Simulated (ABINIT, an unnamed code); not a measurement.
# YbP (Fm-3m): phonons and their coupling to the electrons, part 3 of 6

Wanted: the coupling constant λ of YbP (Fm-3m) at ambient pressure.

ABINIT 10.8.3; DFT PBE, scalar-relativistic, plane waves, PseudoDojo norm-conserving, 4f in core pseudopotentials.

So far. Step 4 (Ground state): The cell stands at -3.6 GPa: the relaxation ran with a smoothed and higher cutoff, and the difference is a stress of the finite basis. A stress of this size shows a cutoff too low for these files. Step 5 (Zone-centre response): The acoustic modes at Γ come out as far as 1.1 cm⁻¹ from zero, where they should vanish, a small numerical error. The relaxed cell has a = 5.551 Å (conventional setting).

**7. Dispersion**

anaddb transforms the dynamical matrices to force constants and back along the path; points of the mesh come back as solved, but for the sum rule and, in polar crystals, the LO-TO term at Γ; the rest is interpolation.

Contents of anaddb.abi:

```
ddb_filepath "all_DDB"
output_file "anaddb.abo"
outdata_prefix "anaddb"
ifcflag 1
ngqpt 4 4 4
nqshft 1
q1shft 0.0 0.0 0.0
asr 1
chneut 0
dipdip 0
dipquad 0
quadquad 0
enunit 0
eivec 0
nph1l 62
qph1l 
    0.0 0.0 0.0 1.0
    0.05 0.0 0.05 1.0
    0.1 0.0 0.1 1.0
    0.15 0.0 0.15 1.0
    0.2 0.0 0.2 1.0
    0.25 0.0 0.25 1.0
    0.3 0.0 0.3 1.0
    0.35 0.0 0.35 1.0
    0.4 0.0 0.4 1.0
    0.45 0.0 0.45 1.0
    0.5 0.0 0.5 1.0
    0.5125 0.025 0.5125 1.0
    0.525 0.05 0.525 1.0
    0.5375 0.075 0.5375 1.0
    0.55 0.1 0.55 1.0
    0.5625 0.125 0.5625 1.0
    0.575 0.15 0.575 1.0
    0.5875 0.175 0.5875 1.0
    0.6 0.2 0.6 1.0
    0.6125 0.225 0.6125 1.0
    0.625 0.25 0.625 1.0
    0.375 0.375 0.75 1.0
    0.3375 0.3375 0.675 1.0
    0.3 0.3 0.6 1.0
    0.2625 0.2625 0.525 1.0
    0.225 0.225 0.45 1.0
    0.1875 0.1875 0.375 1.0
    0.15 0.15 0.3 1.0
    0.1125 0.1125 0.225 1.0
    0.075 0.075 0.15 1.0
    0.0375 0.0375 0.075 1.0
    0.0 0.0 0.0 1.0
    0.05 0.05 0.05 1.0
    0.1 0.1 0.1 1.0
    0.15 0.15 0.15 1.0
    0.2 0.2 0.2 1.0
    0.25 0.25 0.25 1.0
    0.3 0.3 0.3 1.0
    0.35 0.35 0.35 1.0
    0.4 0.4 0.4 1.0
    0.45 0.45 0.45 1.0
    0.5 0.5 0.5 1.0
    0.5 0.475 0.525 1.0
    0.5 0.45 0.55 1.0
    0.5 0.425 0.575 1.0
    0.5 0.4 0.6 1.0
    0.5 0.375 0.625 1.0
    0.5 0.35 0.65 1.0
    0.5 0.325 0.675 1.0
    0.5 0.3 0.7 1.0
    0.5 0.275 0.725 1.0
    0.5 0.25 0.75 1.0
    0.5 0.225 0.725 1.0
    0.5 0.2 0.7 1.0
    0.5 0.175 0.675 1.0
    0.5 0.15 0.65 1.0
    0.5 0.125 0.625 1.0
    0.5 0.1 0.6 1.0
    0.5 0.075 0.575 1.0
    0.5 0.05 0.55 1.0
    0.5 0.025 0.525 1.0
    0.5 0.0 0.5 1.0
```

Contents of mrgddb.in:

```
all_DDB
merged
8
dfpt_gammao_DDB
dfpt_qo_DS1_DDB
dfpt_qo_DS2_DDB
dfpt_qo_DS3_DDB
dfpt_qo_DS4_DDB
dfpt_qo_DS5_DDB
dfpt_qo_DS6_DDB
dfpt_qo_DS7_DDB
```

On the command line:

```sh
$ mrgddb < mrgddb.in > mrgddb.log
$ OMP_NUM_THREADS=1 anaddb anaddb.abi > anaddb.log
```

Numbers of over 12 decimals in the logs are rounded to 6 here.

anaddb.abo, the main output file:

```text
[banners, grids, parts of the stress and lines that vanish by symmetry left out]
-outvars_anaddb: echo values of input variables ----------------------

 Flags :
[...]
Phonon wavevector (reduced coordinates) :  0.00000  0.00000  0.00000
 Phonon energies in Hartree :
[...]
Phonon frequencies in cm-1    :
-  0.000000E+00  0.000000E+00  0.000000E+00  2.360251E+02  2.360251E+02
-  2.360251E+02
[...]
Phonon wavevector (reduced coordinates) :  0.05000  0.00000  0.05000
 Phonon energies in Hartree :
[...]
Phonon frequencies in cm-1    :
-  1.646465E+01  1.646465E+01  3.104418E+01  2.372449E+02  2.372449E+02
-  2.417502E+02
[...]
Phonon wavevector (reduced coordinates) :  0.10000  0.00000  0.10000
 Phonon energies in Hartree :
[...]
Phonon frequencies in cm-1    :
-  3.126731E+01  3.126731E+01  5.894158E+01  2.403091E+02  2.403091E+02
-  2.561464E+02
[...]
Phonon wavevector (reduced coordinates) :  0.15000  0.00000  0.15000
 Phonon energies in Hartree :
[...]
Phonon frequencies in cm-1    :
-  4.349905E+01  4.349905E+01  8.201798E+01  2.438697E+02  2.438697E+02
-  2.729768E+02
[...]
Phonon wavevector (reduced coordinates) :  0.20000  0.00000  0.20000
 Phonon energies in Hartree :
[...]
Phonon frequencies in cm-1    :
-  5.324067E+01  5.324067E+01  9.974571E+01  2.467118E+02  2.467118E+02
-  2.865325E+02
  Phonon wavevector (reduced coordinates) :  0.25000  0.00000  0.25000
 Phonon energies in Hartree :
[...]
Phonon frequencies in cm-1    :
-  6.121157E+01  6.121157E+01  1.118281E+02  2.483138E+02  2.483138E+02
-  2.940217E+02
  Phonon wavevector (reduced coordinates) :  0.30000  0.00000  0.30000
 Phonon energies in Hartree :
[...]
Phonon frequencies in cm-1    :
-  6.812145E+01  6.812145E+01  1.178739E+02  2.487803E+02  2.487803E+02
-  2.957183E+02
  Phonon wavevector (reduced coordinates) :  0.35000  0.00000  0.35000
 Phonon energies in Hartree :
[...]
Phonon frequencies in cm-1    :
-  7.417599E+01  7.417599E+01  1.178233E+02  2.484796E+02  2.484796E+02
-  2.938386E+02
  Phonon wavevector (reduced coordinates) :  0.40000  0.00000  0.40000
 Phonon energies in Hartree :
[...]
Phonon frequencies in cm-1    :
-  7.905674E+01  7.905674E+01  1.129913E+02  2.478124E+02  2.478124E+02
-  2.909616E+02
  Phonon wavevector (reduced coordinates) :  0.45000  0.00000  0.45000
 Phonon energies in Hartree :
[...]
Phonon frequencies in cm-1    :
-  8.224968E+01  8.224968E+01  1.068726E+02  2.471754E+02  2.471754E+02
-  2.888073E+02
  Phonon wavevector (reduced coordinates) :  0.50000  0.00000  0.50000
 Phonon energies in Hartree :
[...]
Phonon frequencies in cm-1    :
-  8.336040E+01  8.336040E+01  1.040707E+02  2.469145E+02  2.469145E+02
-  2.880475E+02
  Phonon wavevector (reduced coordinates) :  0.51250  0.02500  0.51250
 Phonon energies in Hartree :
[...]
Phonon frequencies in cm-1    :
-  8.354218E+01  8.385270E+01  1.040185E+02  2.470460E+02  2.476222E+02
-  2.879856E+02
  Phonon wavevector (reduced coordinates) :  0.52500  0.05000  0.52500
 Phonon energies in Hartree :
[...]
Phonon frequencies in cm-1    :
-  8.407864E+01  8.529607E+01  1.038615E+02  2.474352E+02  2.496942E+02
-  2.878005E+02
  Phonon wavevector (reduced coordinates) :  0.53750  0.07500  0.53750
 Phonon energies in Hartree :
[...]
Phonon frequencies in cm-1    :
-  8.494382E+01  8.759703E+01  1.035982E+02  2.480666E+02  2.529847E+02
-  2.874936E+02
[...]
Phonon wavevector (reduced coordinates) :  0.50000  0.47500  0.52500
 Phonon energies in Hartree :
[...]
Phonon frequencies in cm-1    :
-  9.629456E+01  9.635374E+01  1.544780E+02  2.570438E+02  2.576110E+02
-  3.168425E+02
  Phonon wavevector (reduced coordinates) :  0.50000  0.45000  0.55000
 Phonon energies in Hartree :
[...]
Phonon frequencies in cm-1    :
-  9.658972E+01  9.678018E+01  1.516632E+02  2.575406E+02  2.596519E+02
-  3.155482E+02
  Phonon wavevector (reduced coordinates) :  0.50000  0.42500  0.57500
 Phonon energies in Hartree :
[...]
Phonon frequencies in cm-1    :
-  9.702178E+01  9.730205E+01  1.473129E+02  2.583904E+02  2.625995E+02
-  3.134227E+02
  Phonon wavevector (reduced coordinates) :  0.50000  0.40000  0.60000
 Phonon energies in Hartree :
[...]
Phonon frequencies in cm-1    :
-  9.749328E+01  9.770772E+01  1.418924E+02  2.596451E+02  2.659362E+02
-  3.105089E+02
  Phonon wavevector (reduced coordinates) :  0.50000  0.37500  0.62500
 Phonon energies in Hartree :
[...]
Phonon frequencies in cm-1    :
-  9.781901E+01  9.785794E+01  1.359899E+02  2.613933E+02  2.691755E+02
-  3.068648E+02
  Phonon wavevector (reduced coordinates) :  0.50000  0.35000  0.65000
 Phonon energies in Hartree :
[...]
Phonon frequencies in cm-1    :
-  9.756043E+01  9.793050E+01  1.302787E+02  2.637387E+02  2.719629E+02
-  3.025757E+02
[...]
Phonon wavevector (reduced coordinates) :  0.50000  0.02500  0.52500
 Phonon energies in Hartree :
[...]
Phonon frequencies in cm-1    :
-  8.358403E+01  8.447179E+01  1.039666E+02  2.475647E+02  2.479348E+02
-  2.879240E+02
  Phonon wavevector (reduced coordinates) :  0.50000  0.00000  0.50000
 Phonon energies in Hartree :
[...]
Phonon frequencies in cm-1    :
-  8.336040E+01  8.336040E+01  1.040707E+02  2.469145E+02  2.469145E+02
-  2.880475E+02
-
```

This step gave:

```
lowest frequency on the path : 0 cm⁻¹
```

Anaddb. The phonon branches at the labelled points (cm⁻¹):

```csv
point,branch 1,branch 2,branch 3,branch 4,branch 5,branch 6
Γ,0,0,0,236,236,236
halfway,61,61,112,248,248,294
X,83,83,104,247,247,288
halfway,88,94,103,250,262,286
U,96,99,116,256,282,289
jump to K,96,99,116,256,282,289
halfway,70,83,119,253,259,303
Γ,0,0,0,236,236,236
halfway,70,70,105,247,247,305
L,96,96,156,257,257,317
halfway,98,98,136,261,269,307
W,96,96,119,277,277,285
halfway,88,102,103,260,267,285
X,83,83,104,247,247,288
```

The phonon branches as a text plot (rows in cm⁻¹):

```
    312 |                                    **********
    299 |      ***         *******          *          **
    286 |    **   *********       **       *             ********
    272 |   *           *  ****           *          *********
    259 |  *           * *********  *    *    **********     **
    246 | ***************        *****  * ****                 **
    233 |**                         ******
    219 |
    206 |
    193 |
    179 |
    166 |
    153 |                                       *****
    140 |                   ***               **     **
    126 |                  *   *             *         ***
    113 |      ******    **     *                         ****
    100 |    **      **********  *          *   *****************
     86 |   *       *****   ***** **       *  **            *****
     73 |       ****           ***        * **
     60 |  * ***                 ****      *
     47 |   *                     ***    **
     33 | **                        **   *
     20 | *                          *  *
      7 |*                            **
         Γ           X  U|K            Γ         L        W     X
```

All branches are real along the path.

**8. Density of states**

Sums over the zone need many more wavevectors than were solved, so the interpolation is sampled on a dense mesh.

Contents of anaddb.abi:

```
ddb_filepath "all_DDB"
output_file "anaddb.abo"
outdata_prefix "anaddb"
ifcflag 1
ngqpt 4 4 4
nqshft 1
q1shft 0.0 0.0 0.0
asr 1
chneut 0
dipdip 0
dipquad 0
quadquad 0
prtdos 2
ng2qpt 14 14 14
dosdeltae 4.5563e-06
ntemper 11
temperinc 100.0
tempermin 0.0
```

On the command line:

```sh
$ OMP_NUM_THREADS=1 anaddb anaddb.abi > anaddb.log
```

anaddb.abo, the main output file:

```text
[banners, grids, parts of the stress and lines that vanish by symmetry left out]
-outvars_anaddb: echo values of input variables ----------------------

 Flags :
     ifcflag         1
 Miscellaneous information :
         asr         1
      chneut         0
 Interatomic Force Constants Inputs :
      dipdip         0
     dipquad         0
    quadquad         0
      ifcana         0
      ifcout         0
 Description of grid 1 :
        brav         1
       ngqpt         4         4         4
      nqshft         1
      q1shft
                     0.00000000E+00  0.00000000E+00  0.00000000E+00
 Phonon DOS information :
   dosdeltae  4.55630000E-06
    dossmear  4.55633525E-06
 Description of grid 2 (Fourier interp. or BZ sampling):
      ng2qpt        14        14        14
      ngrids         4
      q2shft         0.00000000E+00  0.00000000E+00  0.00000000E+00

================================================================================

 read the DDB information and perform some checks

  ==== Info on the Cryst% object ====
 Real(R)+Recip(G) space primitive vectors, cartesian coordinates (Bohr,Bohr^-1):
 R(1)=  0.0000000  5.2451611  5.2451611  G(1)= -0.0953260  0.0953260  0.0953260
 R(2)=  5.2451611  0.0000000  5.2451611  G(2)=  0.0953260 -0.0953260  0.0953260
 R(3)=  5.2451611  5.2451611  0.0000000  G(3)=  0.0953260  0.0953260 -0.0953260
 Unit cell volume ucvol=  2.8860676E+02 bohr^3
 Angles (23,13,12)=  6.00000000E+01  6.00000000E+01  6.00000000E+01 degrees
 Time-reversal symmetry is present
 Reduced atomic positions [iatom, xred, symbol]:
    1)    0.5000000  0.5000000  0.5000000  Yb
    2)    0.0000000  0.0000000  0.0000000   P

 DDB file with 8 blocks has been read.

================================================================================

 Calculation of the interatomic forces

       Homogeneous q point set in the B.Z.
 Grid q points  :       64
  1)   0.00000000E+00  0.00000000E+00  0.00000000E+00
  2)   2.50000000E-01  0.00000000E+00  0.00000000E+00
  3)   5.00000000E-01  0.00000000E+00  0.00000000E+00
  4)  -2.50000000E-01  0.00000000E+00  0.00000000E+00
  5)   0.00000000E+00  2.50000000E-01  0.00000000E+00
  6)   2.50000000E-01  2.50000000E-01  0.00000000E+00
  7)   5.00000000E-01  2.50000000E-01  0.00000000E+00
  8)  -2.50000000E-01  2.50000000E-01  0.00000000E+00
  9)   0.00000000E+00  5.00000000E-01  0.00000000E+00
 10)   2.50000000E-01  5.00000000E-01  0.00000000E+00
 11)   5.00000000E-01  5.00000000E-01  0.00000000E+00
 12)  -2.50000000E-01  5.00000000E-01  0.00000000E+00
 13)   0.00000000E+00 -2.50000000E-01  0.00000000E+00
 14)   2.50000000E-01 -2.50000000E-01  0.00000000E+00
[...]
58)   2.50000000E-01  5.00000000E-01 -2.50000000E-01
 59)   5.00000000E-01  5.00000000E-01 -2.50000000E-01
 60)  -2.50000000E-01  5.00000000E-01 -2.50000000E-01
 61)   0.00000000E+00 -2.50000000E-01 -2.50000000E-01
 62)   2.50000000E-01 -2.50000000E-01 -2.50000000E-01
 63)   5.00000000E-01 -2.50000000E-01 -2.50000000E-01
 64)  -2.50000000E-01 -2.50000000E-01 -2.50000000E-01

 The interatomic forces have been obtained

================================================================================

 Calculation of phonon density of states

 Average speed of sound partial sums:     0.1512764296E-02 (at units)
-                                   =           3.3095 [km/s]

 Debye frequency from partial sums:     0.8922490457E-03 (Ha)
-                                 =     0.5870716699E+01 (THz)
-Debye temperature from partial sums:     0.2817499646E+03 (K)

 Average speed of sound:     0.1804504697E-02 (at units)
-                      =           3.9477 [km/s]

 Debye frequency from DOS:     0.1064321520E-02 (Ha)
-                        =     0.7002899191E+01 (THz)
-Debye temperature from DOS:     0.3360861543E+03 (K)

-
```

Read from the output:

```
share of modes beyond 3i cm⁻¹ on the dense interpolated mesh : 0
zero-point energy per atom                                   : 34.53 meV
heat capacity at 300 K                                       : 23.06 J/(mol atoms K)
vibrational entropy at 300 K                                 : 32.34 J/(mol atoms K)
```

The phonon density of states has structure finer than the step of the table below, so its rows give means over 10 cm⁻¹, whole bins alone (the curve runs from -30 to 346 cm⁻¹). Peaks (cm⁻¹: height): 100.0: 0.122, 120.0: 0.0337, 258.0: 0.107, 304.0: 0.0410.

Tetrahedra. Table of phonon density of states by wavenumber; means over each step:

wavenumber (cm⁻¹), phonon density of states (1/cm⁻¹/cell) and a bar:
```
        0      0.000 
       10      0.000 
       20      0.000 
       30      0.001 
       40      0.003 #
       50      0.005 ##
       60      0.009 ###
       70      0.017 ######
       80      0.034 ###########
       90      0.069 #######################
      100      0.070 ########################
      110      0.014 #####
      120      0.029 ##########
      130      0.028 #########
      140      0.015 #####
      150      0.004 #
      160      0.000 
      170      0.000 
      180      0.000 
      190      0.000 
      200      0.000 
      210      0.000 
      220      0.000 
      230      0.000 
      240      0.007 ###
      250      0.050 #################
      260      0.089 ##############################
      270      0.045 ###############
      280      0.015 #####
      290      0.026 #########
      300      0.038 #############
      310      0.027 #########
      320      0.005 ##
      330      0.000
```

Harmonic thermodynamic functions per atom, summed over the density of states scaled to three modes an atom; melting is ignored. Thermodynamic functions:

```csv
T (K),F_vib (meV/atom),S (J/mol-atom/K),C_V (J/mol-atom/K)
0,34.53,0,0
50,34.02,3.447,7.057
100,30.33,10.81,14.5
200,12.28,23.35,21.07
300,-16.83,32.34,23.06
400,-53.99,39.1,23.85
500,-97.39,44.46,24.23
600,-145.8,48.9,24.44
700,-198.5,52.68,24.57
800,-254.9,55.97,24.66
900,-314.4,58.88,24.72
1000,-376.8,61.48,24.76
```

At 300 K the heat capacity has reached 92 % of the Dulong-Petit value.

**9. Levels on a dense mesh**

The coupling is a sum over pairs of states at the Fermi level and needs a much denser mesh than the density does.

Contents of nscf.abi:

```
# bands on a dense mesh
iscf -2
getden_filepath "gso_DEN"
tolwfr 1.0d-16
nbdbuf 2
prtwf 1

# basis, mesh and filling
ecut 19.0
ngkpt 16 16 16
nshiftk 1
shiftk 0.0 0.0 0.0
istwfk *1
occopt 7
tsmear 0.01
nband 14
nstep 100
diemac 1000000.0
prtebands 0
prtgsr 0

# cell and atoms
acell 7.417777994 7.417777994 7.417777994
rprim 
    0.0 0.7071067812 0.7071067812
    0.7071067812 0.0 0.7071067812
    0.7071067812 0.7071067812 0.0
ntypat 2
znucl 70 15
natom 2
typat 1 2
xred 
    0.5 0.5 0.5
    0.0 0.0 0.0
pp_dirpath "./pseudo"
pseudos "Yb.upf, P.upf"
```

On the command line:

```sh
$ OMP_NUM_THREADS=1 mpirun -n 8 abinit nscf.abi > nscf.log
```

nscf.abo, the main output file:

```text
[banners, grids, parts of the stress and lines that vanish by symmetry left out]
- input  file    -> nscf.abi
- output file    -> nscf.abo
- root for input  files -> nscfi
[...]
Symmetries : space group Fm -3 m (#225); Bravais cF (face-center cubic)
[...]
mpw =        1158          nfft =       27000          nkpt =         145
[...]
== DATASET  1 ==================================================================
[...]
cutoff_energies: {ecut:  19.0, pawecutdg:  -1.0, }
[...]
-outvars: echo values of variables after computation
            acell      7.4177779940E+00  7.4177779940E+00  7.4177779940E+00 Bohr
================================================================================
```

[end of part 3 of 6]

[Host names and launcher messages were left out of these logs when they were recorded.]

[Logs are printed without paths, hosts, clocks, repeated set-up lines and the standing remarks that a program may print on its own settings, such as how far it seeks lower states.]

[Hosts, paths, dates, database ids (printed as entryN), source tags and the programs' standing remarks are cut or masked in the printed files.]
